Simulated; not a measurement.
## Ti (P6_3/mmc, 2 atoms in the cell): mode 6 B1g against volume, fitted and tested on a withheld row

System: Ti (P6_3/mmc, 2 atoms in the cell), 2 Ti in the cell. From the study “Phonons of Ti (P6_3/mmc, 2 atoms in the cell) against volume”.

Method: DFT LDA, scalar-relativistic, plane waves, PAW; PAW set soft_1. Settings shared by all rows: cutoff 420 eV. These are harmonic frequencies at zero temperature: anharmonic shifts, linewidths and thermal expansion are left out. The PAW files were made for PBE; the program adapts parts of them to the functional of the run, but their partial waves stay those of PBE, an approximation that was not tested in this session. Only the zone centre was solved, so an instability at another wavevector cannot show here.

Each mode is tracked from rest by its pattern, and modes that stay within 0.3 cm⁻¹ of each other stand once; shape and atoms are relaxed in each cell where symmetry leaves them free; all runs use 18×18×12 k points and Methfessel-Paxton smearing of 0.2 eV.

Computed values, one withheld:

| volume (Å³/atom) | mode 6 B1g (cm⁻¹) |
| --- | --- |
| 14.489 | 266.9 |
| 14.811 | 253.8 |
| 15.133 | 240.8 |
| 15.455 | 228.1 |
| 15.777 | 215.4 |
| 15.938 | 209.1 |
| 16.099 | 202.8 |
| 16.421 | 190.3 |
| 16.743 | ? |
| 17.065 | 164.9 |

What mode 6 B1g should the row at volume = 16.743 Å³/atom hold? Fit a suitable law to the other rows.

**Law.** A mode obeys ln ω = const − γ ln V where its Grüneisen parameter γ is constant; over this range γ drifts, so a cubic in u = ln(V/15.938) is fitted. In symbols, ln ω = c0 + c1 u + c2 u² + c3 u³, with mode 6 B1g in cm⁻¹.

**Fit.** Least squares on 9 rows gives c0 = 5.343, c1 = -2.9888, c2 = -6.0415 and c3 = -16.2546.

| volume (Å³/atom) | ln ω | computed | fit | computed − fit |
| --- | --- | --- | --- | --- |
| 14.489 | 5.5869 | 266.9 | 266.95 | -0.05 |
| 14.811 | 5.5365 | 253.8 | 253.69 | 0.11 |
| 15.133 | 5.4840 | 240.8 | 240.79 | 0.01 |
| 15.455 | 5.4298 | 228.1 | 228.09 | 0.01 |
| 15.777 | 5.3725 | 215.4 | 215.45 | -0.05 |
| 15.938 | 5.3428 | 209.1 | 209.14 | -0.04 |
| 16.099 | 5.3122 | 202.8 | 202.82 | -0.02 |
| 16.421 | 5.2486 | 190.3 | 190.18 | 0.12 |
| 17.065 | 5.1053 | 164.9 | 164.91 | -0.01 |

At u = 0 the slope gives γ = −c1 = 2.99, and γ changes by −2 c2 = 12.1 per unit of ln V.

**Prediction.** At volume = 16.743 Å³/atom, the fit gives ln ω = 5.1791, so the law predicts 177.53 cm⁻¹. The computed value is 177.6 cm⁻¹, within one unit of its last digit of the prediction. The row lies between fitted rows, so this is an interpolation.

Measured cost of this study's runs, whether or not they are used above (LDA, Ti, 2 atoms, cutoff 420 eV), all on 4 threads of Intel Xeon Platinum 8581C at 2.10GHz (Emerald Rapids), shared host:

| run | k-mesh | runs | wall time |
| --- | --- | --- | --- |
| cell relaxation | 9×9×4 | 1 | 2.7 s |
| cell relaxation | 18×18×10 | 1 | 6 s |
| cell relaxation | 18×18×12 | 10 | 3 to 6.5 s each |
| DFPT phonons | 18×18×12 | 10 | 15 to 23 s each |

[Hosts, paths, dates, database ids (printed as entryN), source tags and the programs' standing remarks are cut or masked in the printed files.]
